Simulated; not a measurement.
# Sc_Al in AlN (P6_3mc), charge −1

How does the lattice of AlN (P6_3mc) respond to Sc_Al at charge −1, and which states lie at the filling edge? The model is a cell of 72 host atoms with 1 Al taken out and 1 Sc put in.

Main program and level: unnamed code; plane-wave PAW DFT, r2SCAN; relaxation and single points of a defect supercell at fixed charge in a uniform background.

**1. Starting point**

The cell holds 72 atoms: 35 Al, 36 N and 1 Sc. Cell: a = 9.320 Å, b = 9.320 Å, c = 9.956 Å, α = 90.0°, β = 90.0°, γ = 120.0°. It derives from AlN (space group P6_3mc). Nearest the centre at fractional (0.444, 0.556, 0.500): Sc34 at 0.00 Å, N11 at 1.89 Å, N43 at 1.89 Å, N35 at 1.89 Å, N40 at 1.90 Å, Al9 at 3.07 Å, Al13 at 3.07 Å, Al41 at 3.07 Å. The cell carries charge −1.

Coordinates:

```xyz
72
Lattice="9.3196 0.0000 0.0000 -4.6598 8.0710 0.0000 0.0000 0.0000 9.9565" Properties=species:S:1:pos:R:3 pbc="T T T"
Al    1.5533    0.8968    2.4852
Al    0.0000    1.7936    4.9743
N     1.5533    0.8968    4.3848
N     0.0000    1.7936    1.8957
Al    1.5533    0.8968    7.4634
Al    0.0000    1.7936    9.9525
N     1.5533    0.8968    9.3631
N     0.0000    1.7936    6.8739
Al    0.0000    3.5871    2.4852
Al   -1.5533    4.4839    4.9743
N     0.0000    3.5871    4.3848
N    -1.5533    4.4839    1.8957
Al    0.0000    3.5871    7.4634
Al   -1.5533    4.4839    9.9525
N     0.0000    3.5871    9.3631
N    -1.5533    4.4839    6.8739
Al   -1.5533    6.2774    2.4852
Al   -3.1065    7.1742    4.9743
N    -1.5533    6.2774    4.3848
N    -3.1065    7.1742    1.8957
Al   -1.5533    6.2774    7.4634
Al   -3.1065    7.1742    9.9525
N    -1.5533    6.2774    9.3631
N    -3.1065    7.1742    6.8739
Al    4.6598    0.8968    2.4852
Al    3.1065    1.7936    4.9743
N     4.6598    0.8968    4.3848
N     3.1065    1.7936    1.8957
Al    4.6598    0.8968    7.4634
Al    3.1065    1.7936    9.9525
N     4.6598    0.8968    9.3631
N     3.1065    1.7936    6.8739
Al    3.1065    3.5871    2.4852
Sc    1.5533    4.4839    4.9743
N     3.1065    3.5871    4.3848
N     1.5533    4.4839    1.8957
Al    3.1065    3.5871    7.4634
Al    1.5533    4.4839    9.9525
N     3.1065    3.5871    9.3631
N     1.5533    4.4839    6.8739
Al    1.5533    6.2774    2.4852
Al    0.0000    7.1742    4.9743
N     1.5533    6.2774    4.3848
N     0.0000    7.1742    1.8957
Al    1.5533    6.2774    7.4634
Al    0.0000    7.1742    9.9525
N     1.5533    6.2774    9.3631
N     0.0000    7.1742    6.8739
Al    7.7663    0.8968    2.4852
Al    6.2130    1.7936    4.9743
N     7.7663    0.8968    4.3848
N     6.2130    1.7936    1.8957
Al    7.7663    0.8968    7.4634
Al    6.2130    1.7936    9.9525
N     7.7663    0.8968    9.3631
N     6.2130    1.7936    6.8739
Al    6.2130    3.5871    2.4852
Al    4.6598    4.4839    4.9743
N     6.2130    3.5871    4.3848
N     4.6598    4.4839    1.8957
Al    6.2130    3.5871    7.4634
Al    4.6598    4.4839    9.9525
N     6.2130    3.5871    9.3631
N     4.6598    4.4839    6.8739
Al    4.6598    6.2774    2.4852
Al    3.1065    7.1742    4.9743
N     4.6598    6.2774    4.3848
N     3.1065    7.1742    1.8957
Al    4.6598    6.2774    7.4634
Al    3.1065    7.1742    9.9525
N     4.6598    6.2774    9.3631
N     3.1065    7.1742    6.8739
```

Known beforehand: the electronic dielectric constant, (4.49, 4.49, 4.72), and the static one, (8.15, 8.15, 9.65), computed on the host (DFPT, PBEsol, on the r2SCAN cell), and a cell off the functional's own equilibrium shifts the ionic part.

The cell's shortest repeat is 9.3 Å.

The total moment is held at 1 μB.

**2. Geometry, r2SCAN**

Each atom starts 0.05 Å or so off its site in a random direction: a symmetric start keeps its symmetry, and would miss off-centre moves and Jahn–Teller distortions. Forces are taken at one point at (¼, ¼, ¼). The cell holds 1 electron more than the neutral one, with a uniform background that keeps it neutral on the whole. The electron count is odd, so at least one spin is unpaired; this run locks the moment at 1 μB.

The input, qm1_M1.relax/input.yaml:

```yaml
crystal:
  lattice:
    - [3.10652185, 3.0e-08, 0.0]
    - [-1.55326095, 2.69032682, 0.0]
    - [0.0, 0.0, 4.97823886]
  atoms:
    - { symbol: Al, position: [0.66666667, 0.33333333, 0.49920333] }
    - { symbol: Al, position: [0.33333333, 0.66666667, 0.99920333] }
    - { symbol: "N", position: [0.66666667, 0.33333333, 0.88079667] }
    - { symbol: "N", position: [0.33333333, 0.66666667, 0.38079667] }
  supercell: [3, 3, 2]
  defects: [{ substitution: { at: 33, symbol: Sc } }]
total_charge: -1
basis:
  ecutwfc: 500
  xc_grid: 2
hamiltonian:
  xc: r2scan
  pseudopotentials: { kind: paw, paw: { folder: soft_1 } }
kpoints:
  mp_grid: { grid: [1, 1, 1], shift: [0.25, 0.25, 0.25] }
magnetization:
  spin_polarized: true
  initial_magnetization: 1
  spin_locking: { lock_magnetization: hard }
scf:
  occupations: { method: fixed }
  max_iter: 60
output:
  forces: true
  charged_corrections: { epsilon: [4.49, 4.49, 4.72], static_epsilon: [8.15, 8.15, 9.65] }
relax:
  f_tol: 0.02
  max_steps: 80
  random_displacement: { amplitude: 0.05, seed: 215 }
checkpoint:
  write: "../qm1_M1.relax.run"
  compress: false
  write_wavefunctions: true
  write_every: 100000
```

On the command line:

```sh
> dft run input.yaml --threads 4 --pin off --max-ram 7536MiB --backend cpu --events-out ev --progress --plain --runs-dir out
```

Numbers of over 12 decimals in the logs are rounded to 6 here.

The program printed:

```text
[... repeated set-up lines and file paths are left out, and long positions are rounded to six places ...]
Warning: This run holds its total moment fixed (magnetization.spin_locking.lock_magnetization: hard) and mixes its density by anderson or broyden (scf.mixing.algorithm, typed or taken by auto). [...]
Engine: dft, x86_64-unknown-linux-gnu
Pseudopotentials: kind: paw
Pseudopotential: Al, paw, valence charge 3, recommended cutoff 500 eV (meta_gga), soft_1/Al.paw
Pseudopotential: N, paw, valence charge 5, recommended cutoff 500 eV (meta_gga), soft_1/N.paw
Pseudopotential: Sc, paw, valence charge 11, recommended cutoff 500 eV (meta_gga), soft_1/Sc.paw
Functional definition: r2SCAN
  parameter k0 = 0.174
  parameter k1 = 0.065
  parameter a1 = 4.9479
  exchange = r2scan_x(k0 = k0, k1 = k1, a1 = a1)
  correlation = r2scan_c
Crystal: 72 atoms, lattice volume = 748.907 Å³
Basis set: ecut = 500 eV, 18913 PW (Γ), exchange–correlation on 144×144×150 points (8 copies of the dense FFT grid, shifted against one another)
Bands: 221, of which v1, the nominal top of the filled ones, is band 149 counted from 1 (148 counted from 0)
Symmetry: 1 space group operations
k-points: 1
Non-local potential: Al, projectors of the file, l = 0: 2, l = 1: 2, l = 2: 1
Non-local potential: N, projectors of the file, l = 0: 2, l = 1: 2, l = 2: 1
Non-local potential: Sc, projectors of the file, l = 0: 3, l = 1: 2, l = 2: 3, l = 3: 1
PAW form: soft (Blöchl's): semilocal exchange-correlation on the pseudo side does not see the compensation charge
PAW frozen core: Al, regenerated for the run's functional (the file was generated under x = pbe(κ = 0.804, μ = 0.219515), c = pbe(β = 0.066725))
PAW frozen core: N, regenerated for the run's functional (the file was generated under x = pbe(κ = 0.804, μ = 0.219515), c = pbe(β = 0.066725))
PAW frozen core: Sc, regenerated for the run's functional (the file was generated under x = pbe(κ = 0.804, μ = 0.219515), c = pbe(β = 0.066725))
PAW one-centre angular grid: Al, 302 points (default); XC on 160 Gauss nodes
PAW one-centre angular grid: N, 302 points (default); XC on 160 Gauss nodes
PAW one-centre angular grid: Sc, 590 points (default); XC on 224 Gauss nodes
Initial density: superposition of atomic densities (chi_scale 0.1, normalization cell, long waves kept (reshape's long-wave potential 0.24 eV rms))
Starting moments: Σ|m| = 1 μB on 72 of 72 sites
Initial wavefunctions: pseudopotential atomic-orbital guess
Functional: x = r2scan, c = r2scan; τ floored in thin density (d = 2e-4 eV/Å³)
SCF iter   1: F=—  HF=-35049.253384 eV  |F-HF|=—  |Δ(HF+E_count)|=         —  Δρ=6.81e-2 (↑6.81e-2 ↓6.55e-2)  dr2=1.80e2  dr2_τ=4.81e0  dr2_m=5.02e-1  M=1.000 μB ∫|m|=1.024 μB  β_m=1.20  ethr=3.10e-3  ⟨swp⟩=5.0  Hψ=1508  notcnv=0  defer=136
preconditioner: auto → Resta (q_TF=auto, 2.339 Å⁻¹)  ε∞=3.4  [insulator: Δε(μ)=0.068 eV  Ē_g=14.882 eV  n_scr=162 (ndim 8)  ℏωp=23.1 eV  f_vac=0.000  ε∞_Penn≈3.4]
spin=Collinear: Resta preconditioning applied to the charge; magnetization (m = ρ↑ − ρ↓) channel mixes plain (no charge-response kernel on spin).
SCF iter   2: F=—  HF=-35014.246544 eV  |F-HF|=—  |Δ(HF+E_count)|=    3.50e1  Δρ=3.57e-2 (↑3.48e-2 ↓3.57e-2)  dr2=5.16e1  dr2_τ=3.44e-1  dr2_m=5.58e-2  M=1.000 μB ∫|m|=1.084 μB  β_m=1.20  ethr=3.10e-3  ⟨swp⟩=3.0  Hψ=772  notcnv=0  defer=137  κ⁻¹=1.0e0(r=1)
SCF iter   3: F=—  HF=-35009.492339 eV  |F-HF|=—  |Δ(HF+E_count)|=    4.75e0  Δρ=1.94e-2 (↑1.94e-2 ↓1.76e-2)  dr2=6.30e0  dr2_τ=8.35e-2  dr2_m=1.51e-1  M=1.000 μB ∫|m|=1.124 μB  β_m=1.20  ethr=3.10e-3  ⟨swp⟩=3.5  Hψ=941  notcnv=0  defer=132  κ⁻¹=8.1e-2(r=2)
SCF iter   4: F=—  HF=-35010.172884 eV  |F-HF|=—  |Δ(HF+E_count)|=   6.81e-1  Δρ=1.35e-2 (↑1.31e-2 ↓1.35e-2)  dr2=3.11e0  dr2_τ=3.56e-2  dr2_m=5.44e-3  M=1.000 μB ∫|m|=1.124 μB  β_m=1.20  ethr=2.12e-3  ⟨swp⟩=2.5  Hψ=698  notcnv=0  defer=135  κ⁻¹=9.9e-3(r=3)
SCF iter   5: F=—  HF=-35010.437410 eV  |F-HF|=—  |Δ(HF+E_count)|=   2.65e-1  Δρ=5.05e-3 (↑4.88e-3 ↓5.05e-3)  dr2=4.29e-1  dr2_τ=6.23e-3  dr2_m=6.59e-3  M=1.000 μB ∫|m|=1.151 μB  β_m=1.20  ethr=1.05e-3  ⟨swp⟩=2.5  Hψ=708  notcnv=0  defer=134  κ⁻¹=2.6e-3(r=4)
SCF iter   6: F=—  HF=-35010.495042 eV  |F-HF|=—  |Δ(HF+E_count)|=   5.76e-2  Δρ=2.32e-3 (↑2.32e-3 ↓1.95e-3)  dr2=1.15e-1  dr2_τ=1.22e-3  dr2_m=2.88e-3  M=1.000 μB ∫|m|=1.136 μB  β_m=1.20  ethr=1.45e-4  ⟨swp⟩=2.0  Hψ=539  notcnv=0  defer=141  κ⁻¹=6.9e-4(r=5)
SCF iter   7: F=—  HF=-35010.500795 eV  |F-HF|=—  |Δ(HF+E_count)|=   5.75e-3  Δρ=7.33e-4 (↑7.33e-4 ↓6.36e-4)  dr2=9.16e-3  dr2_τ=1.65e-4  dr2_m=8.76e-4  M=1.000 μB ∫|m|=1.126 μB  β_m=1.20  ethr=3.88e-5  ⟨swp⟩=4.0  Hψ=626  notcnv=0  defer=141  κ⁻¹=1.6e-4(r=6)
SCF iter   8: F=—  HF=-35010.503725 eV  |F-HF|=—  |Δ(HF+E_count)|=   2.93e-3  Δρ=4.61e-4 (↑4.61e-4 ↓4.40e-4)  dr2=4.58e-3  dr2_τ=6.07e-5  dr2_m=6.48e-5  M=1.000 μB ∫|m|=1.124 μB  β_m=1.20  ethr=3.09e-6  ⟨swp⟩=2.0  Hψ=751  notcnv=0  defer=141  κ⁻¹=1.4e-5(r=7)
SCF iter   9: F=—  HF=-35010.504259 eV  |F-HF|=—  |Δ(HF+E_count)|=   5.33e-4  Δρ=2.99e-4 (↑2.99e-4 ↓2.78e-4)  dr2=2.15e-3  dr2_τ=2.23e-5  dr2_m=8.67e-6  M=1.000 μB ∫|m|=1.123 μB  β_m=1.20  ethr=1.54e-6  ⟨swp⟩=3.0  Hψ=618  notcnv=0  defer=141  κ⁻¹=4.0e-6(r=8)
SCF iter  10: F=—  HF=-35010.504543 eV  |F-HF|=—  |Δ(HF+E_count)|=   2.85e-4  Δρ=1.30e-4 (↑1.17e-4 ↓1.30e-4)  dr2=5.96e-4  dr2_τ=3.30e-6  dr2_m=3.26e-6  M=1.000 μB ∫|m|=1.123 μB  β_m=1.20  ethr=7.25e-7  ⟨swp⟩=3.0  Hψ=617  notcnv=0  defer=141  κ⁻¹=3.0e-6(r=8)
SCF iter  11: F=—  HF=-35010.504687 eV  |F-HF|=—  |Δ(HF+E_count)|=   1.44e-4  Δρ=4.83e-5 (↑4.83e-5 ↓4.71e-5)  dr2=7.07e-5  dr2_τ=5.55e-7  dr2_m=2.73e-6  M=1.000 μB ∫|m|=1.123 μB  β_m=1.20  ethr=2.01e-7  ⟨swp⟩=2.5  Hψ=536  notcnv=0  defer=141  κ⁻¹=1.2e-5(r=8)
SCF iter  12: F=—  HF=-35010.504695 eV  |F-HF|=—  |Δ(HF+E_count)|=   8.14e-6  Δρ=3.26e-5 (↑3.26e-5 ↓3.13e-5)  dr2=3.76e-5  dr2_τ=2.18e-7  dr2_m=4.24e-7  M=1.000 μB ∫|m|=1.122 μB  β_m=1.20  ethr=2.38e-8  ⟨swp⟩=2.5  Hψ=612  notcnv=0  defer=141  κ⁻¹=3.3e-6(r=8)
SCF iter  13: F=—  HF=-35010.504696 eV  |F-HF|=—  |Δ(HF+E_count)|=   1.65e-6  Δρ=1.35e-5 (↑1.35e-5 ↓1.19e-5)  dr2=4.38e-6  dr2_τ=4.78e-8  dr2_m=1.79e-7  M=1.000 μB ∫|m|=1.122 μB  β_m=1.20  ethr=3.37e-9  ⟨swp⟩=2.5  Hψ=1172  notcnv=0  κ⁻¹=7.0e-6(r=8)
SCF iter  14: F=—  HF=-35010.504698 eV  |F-HF|=—  |Δ(HF+E_count)|=   1.51e-6  Δρ=9.32e-6 (↑9.32e-6 ↓6.52e-6)  dr2=2.11e-6  dr2_τ=1.52e-8  dr2_m=9.66e-8  M=1.000 μB ∫|m|=1.122 μB  β_m=1.20  ethr=1.48e-9  ⟨swp⟩=3.0  Hψ=857  notcnv=0  κ⁻¹=5.5e-6(r=8)
[...]
SCF iter   3: F=—  HF=-35014.427811 eV  |F-HF|=—  |Δ(HF+E_count)|=   2.01e-5  Δρ=3.52e-5 (↑3.41e-5 ↓3.52e-5)  dr2=3.57e-5  dr2_τ=1.65e-7  dr2_m=6.02e-8  M=1.000 μB ∫|m|=1.079 μB  β_m=1.20  ethr=4.03e-8  ⟨swp⟩=2.0  Hψ=608  notcnv=0  defer=128  κ⁻¹=1.2e-1(r=2)
SCF iter   4: F=—  HF=-35014.427286 eV  |F-HF|=—  |Δ(HF+E_count)|=   5.25e-4  Δρ=1.49e-5 (↑1.27e-5 ↓1.49e-5)  dr2=4.15e-6  dr2_τ=4.41e-8  dr2_m=8.33e-8  M=1.000 μB ∫|m|=1.079 μB  β_m=1.20  ethr=1.20e-8  ⟨swp⟩=2.0  Hψ=611  notcnv=0  defer=128  κ⁻¹=1.0e-2(r=3)
SCF iter   5: F=—  HF=-35014.427287 eV  |F-HF|=—  |Δ(HF+E_count)|=   1.01e-6  Δρ=6.59e-6 (↑6.37e-6 ↓6.59e-6)  dr2=9.59e-7  dr2_τ=8.13e-9  dr2_m=1.33e-9  M=1.000 μB ∫|m|=1.079 μB  β_m=1.20  ethr=1.40e-9  ⟨swp⟩=2.5  Hψ=612  notcnv=0  defer=128  κ⁻¹=1.3e-3(r=4)
SCF iter   6: F=—  HF=-35014.427287 eV  |F-HF|=—  |Δ(HF+E_count)|=   1.01e-7  Δρ=2.60e-6 (↑2.60e-6 ↓2.46e-6)  dr2=1.42e-7  dr2_τ=1.38e-9  dr2_m=3.96e-9  M=1.000 μB ∫|m|=1.079 μB  β_m=1.20  ethr=3.23e-10  ⟨swp⟩=2.0  Hψ=611  notcnv=0  defer=128  κ⁻¹=2.7e-4(r=5)
SCF iter   7: F=—  HF=-35014.427287 eV  |F-HF|=—  |Δ(HF+E_count)|=   5.44e-8  Δρ=1.30e-6 (↑1.30e-6 ↓1.25e-6)  dr2=3.96e-8  dr2_τ=3.62e-10  dr2_m=4.87e-10  M=1.000 μB ∫|m|=1.079 μB  β_m=1.20  ethr=3.37e-11  ⟨swp⟩=3.5  Hψ=1045  notcnv=0  κ⁻¹=9.4e-5(r=6)
SCF iter   8: F=-35014.427287 eV  HF=-35014.427287 eV  |F-HF|=1.33e-9  |Δ(HF+E_count)|=   1.38e-8  Δρ=5.19e-7 (↑5.15e-7 ↓5.19e-7)  dr2=4.48e-9  dr2_τ=5.69e-11  dr2_m=3.95e-11  M=1.000 μB ∫|m|=1.079 μB  ethr=1.33e-11  ⟨swp⟩=3.0  Hψ=1044  notcnv=0
SCF 8 converged in 8 iterations: F = -35014.427287 eV  dr2 = 4.48e-9
relax step   8: F+E_penalty+E_count = -35014.42728748 eV  Δ(F+E_penalty+E_count) = -3.760e-4 eV  max|allowed force component| = 1.080e-2 eV/Å  Δτ_max = 0.0030 Å  (8 SCF iters, accepted)
NSCF: frozen V_eff on 1 k-points
the band table was solved once a step of the walk had ended and its energy, with any forces and stress, was formed, with the checks that follow a solve (2392 applications of the Hamiltonian). They found nothing against the state; [...]
iter 1 solved again at ethr=1.51e-12 eV; its pass at ethr=3.10e-3 eV (dr2=4.47e-9 eV) is discarded
SCF iter   1: F=—  HF=-35014.427287 eV  |F-HF|=—  |Δ(HF+E_count)|=         —  Δρ=5.19e-7 (↑5.15e-7 ↓5.19e-7)  dr2=4.49e-9  dr2_τ=5.69e-11  dr2_m=3.95e-11  M=1.000 μB ∫|m|=1.079 μB  β_m=1.20  ethr=1.51e-12  ⟨swp⟩=3.0  Hψ=1536  notcnv=0
SCF iter   2: F=-35014.427287 eV  HF=-35014.427287 eV  |F-HF|=9.90e-10  |Δ(HF+E_count)|=  7.93e-10  Δρ=3.71e-7 (↑3.70e-7 ↓3.71e-7)  dr2=2.42e-9  dr2_τ=2.80e-11  dr2_m=2.39e-12  M=1.000 μB ∫|m|=1.079 μB  ethr=1.51e-12  ⟨swp⟩=2.0  Hψ=747  notcnv=0
SCF 9 converged in 2 iterations: F = -35014.427287 eV  dr2 = 2.42e-9
NSCF: frozen V_eff on 1 k-points
the band table was solved once a step of the walk had ended and its energy, with any forces and stress, was formed, with the checks that follow a solve (1575 applications of the Hamiltonian). They found nothing against the state; [...]
SCF converged after 2 iterations
Stability not checked: this state was not tested for a lower state beside it, because the mixer in use, unlike msr1, does not test its closes by its own steps (another_mixer; see scf.mixing.algorithm and scf.lower_state_search)
Magnetization: 1.0000 μB (149.0000 up, 148.0000 down)
Absolute magnetization: 1.0817 μB (∫|ρ↑−ρ↓|, with the PAW one-centre terms)
Spin contamination: 0.0029 ħ² per cell (⟨S²⟩ above its minimum at these occupations)
Per-site moments (μB) at R_I (Å): [(-1.3545977195650907e-5, 0.776421), (0.00101119, 0.763246), (0.000572887, 0.776984), [... 69 left out ...]
Free energy (F): -35014.427287 eV
Harris-Foulkes:  -35014.427287 eV  (|F-HF|=9.90e-10)
Internal energy: -35014.427287 eV  (E = F + TS)
E sigma→0 (E₀):  -35014.427287 eV
Fermi energy:    11.371478 (↑ 11.371478, ↓ 7.100575) eV
--- Per-component energies (eV) ---
  E_band       = 277.089143
  E_kinetic    = 5893.198449
  E_local      = -8637.215379  (includes V_loc(G=0)·N_el)
  E_nonlocal   = 1706.641178
  E_hartree    = 3246.950119
  E_xc         = -3528.138219
  E_vxc        = -4348.179082  (∫ρ·V_xc dr)
  E_paw        = -22306.245489  (= ΣΔE_a)
  E_vpaw       = -1064.931760  (= ΣTr[D̂ρ^β])
  E_aug_tail   = 0.000348  (compensation charges beyond the density's cutoff)
  E_vtau       = 233.675118  (kinetic-family band-sum trace: ∫τ·v_τ [+ j·A + Jᵃ·Aᵃ] dr)
  E_ewald      = -11386.211687
  E_core_change = -3.406608  (= ΣΔE_core)
  E_smearing   = -0.000000  (= −TS)
  E_closure    = -0.000000  (closes the sum)
  E_deformation_potential = -17.458072  (in the stress; not in F)
  Σ components = -35014.427287   (vs F -35014.427287, Δ=0.00e0)
--- Forces (eV/Å), atoms counted from 1 ---
  atom   1  Al    -0.00043727    -0.00055630    -0.00019608
  atom   2  Al     0.00281004     0.00284126     0.00160546
  [... 6 atoms left out ...]
  atom   9  Al    -0.00038606    -0.00059550     0.00233345
  [... 1 atom left out ...]
  atom  11  N      0.00526565    -0.00143275    -0.00509463
  [... 1 atom left out ...]
  atom  13  Al    -0.00237079    -0.00176268     0.00644846
  [... 20 atoms left out ...]
  atom  34  Sc    -0.00282157    -0.00627293     0.00991943
  atom  35  N      0.00862448    -0.00409055    -0.00606268
  [... 1 atom left out ...]
  atom  37  Al     0.00306076    -0.00209432     0.00273786
  [... 2 atoms left out ...]
  atom  40  N      0.00480861     0.00137967    -0.00036377
  atom  41  Al    -0.00009770    -0.00243387     0.00363474
  [... 1 atom left out ...]
  atom  43  N      0.00220418     0.01078892    -0.00038793
  [... 1 atom left out ...]
  atom  45  Al    -0.00395862     0.00307162     0.00397513
  [... 27 atoms left out ...]
  max |Σ_I F_I| component: 9.27e-3 eV/Å
--- Charged-cell corrections in eV (Makov–Payne, q = -1.000 e, ε = [8.150, 8.150, 9.650]) ---
  F (periodic)     = -35014.427287  (uncorrected; the corrections below are reported, never added to it)
  E_corr1          = +0.262777  (monopole, q²α_M/2ε̄L, of the cell on which ε is isotropic)
  F Makov-Payne    = -35014.164510  (F + E_corr1; no measured alignment; for a localised charge, not one spread in a band: unchecked)
  no potential alignment in this run, which stands beside a crystal: run the host's input off dft write-host-input, and read the two finished runs by dft place-levels (neither reads a slab, a wire or a sheet, whose cell leaves a vacuum)
--- Band table (eV) ---
  k-point 0 ↑: bands = ["-40.9058", "-18.8076", "-18.7863", "-18.6993", [... 213 left out ...] "17.8968", "17.9144", "17.9734", "18.0496"]
  k-point 0 ↓: bands = ["-40.6275", "-18.6205", "-18.5949", "-18.2214", [... 213 left out ...] "17.9113", "17.9418", "18.0232", "18.1059"]
--- Relaxed structure (8 steps of the walk, 8 accepted, 0 SCFs on fresh bases) ---
  F+E_penalty+E_count = -35014.42728748 eV   max|allowed force component| = 1.080e-2 eV/Å
  atoms:
    - { symbol: Al, position: [0.222562, 0.111058, 0.250119] }
    - { symbol: Al, position: [0.107401, 0.220413, 0.499772] }
    [... 6 atoms left out ...]
    - { symbol: Al, position: [0.218774, 0.442784, 0.250123] }
    [... 1 atom left out ...]
    - { symbol: N, position: [0.204084, 0.435719, 0.436775] }
    [... 1 atom left out ...]
    - { symbol: Al, position: [0.220634, 0.443679, 0.753468] }
    [... 20 atoms left out ...]
    - { symbol: Sc, position: [0.458520, 0.562606, 0.496334] }
    - { symbol: N, position: [0.562718, 0.428506, 0.428461] }
    [... 1 atom left out ...]
    - { symbol: Al, position: [0.557354, 0.446018, 0.753290] }
    [... 2 atoms left out ...]
    - { symbol: N, position: [0.442373, 0.554348, 0.708679] }
    - { symbol: Al, position: [0.557312, 0.782875, 0.244416] }
    [... 1 atom left out ...]
    - { symbol: N, position: [0.562770, 0.801409, 0.428717] }
    [... 1 atom left out ...]
    - { symbol: Al, position: [0.557461, 0.778076, 0.753252] }
    [... 27 atoms left out ...]
```

Elapsed: 5.6 min, on 4 threads of Intel Xeon Platinum 8259CL at 2.50GHz (Skylake/Cascade Lake), shared host; peak memory 2.8 GiB.

Relaxation path:

```
step  energy less that of the first step (eV)  largest force component (eV/Å)
   1                                   0.0000                          4.1800
   2                                  -2.5973                          1.7840
   3                                  -3.6467                          1.1114
   4                                  -3.7406                          1.7082
   5                                  -3.8957                          0.3545
   6                                  -3.9192                          0.1135
   7                                  -3.9222                          0.0444
   8                                  -3.9226                          0.0108
```

The atoms that moved most (Å, from the sites as typed, ahead of the random displacement, the mean shift of all atoms taken out):

```
atom      dx      dy      dz  length
 N43  -0.045   0.189  -0.118   0.227
 N35   0.139  -0.130  -0.120   0.225
 N40  -0.016  -0.011   0.181   0.182
 N11  -0.130  -0.072  -0.037   0.153
Sc34   0.096   0.055  -0.034   0.116
Al66  -0.003  -0.083   0.028   0.088
Al58  -0.073   0.039   0.026   0.087
Al33   0.031  -0.028  -0.055   0.069
```

The largest force component ends at 0.0108 eV/Å, within the tolerance of 0.02 eV/Å. The energy fell by 3.92 eV, counted from the randomly displaced start.

Neighbours of Sc34 at the end:

```
atom  distance (Å)
 N35         2.043
 N43         2.046
 N40         2.118
 N11         2.137
Al66         2.937
Al58         2.938
 N36         3.025
Al41         3.076
Al33         3.078
Al45         3.094
Al37         3.094
 Al9         3.123
Al26         3.134
Al42         3.135
```

[end of part 1 of 2]

[Logs are printed without paths, hosts, clocks, repeated set-up lines and the standing remarks that a program may print on its own settings, such as how far it seeks lower states.]

[Hosts, paths, dates, database ids (printed as entryN), source tags and the programs' standing remarks are cut or masked in the printed files.]

[A defect's name tells the site on which it was built; relaxed atoms can leave that site.]

[For some hosts the program warned that the k-mesh of the response run may be too coarse for force constants and the static dielectric constant; such warnings are not shown here.]
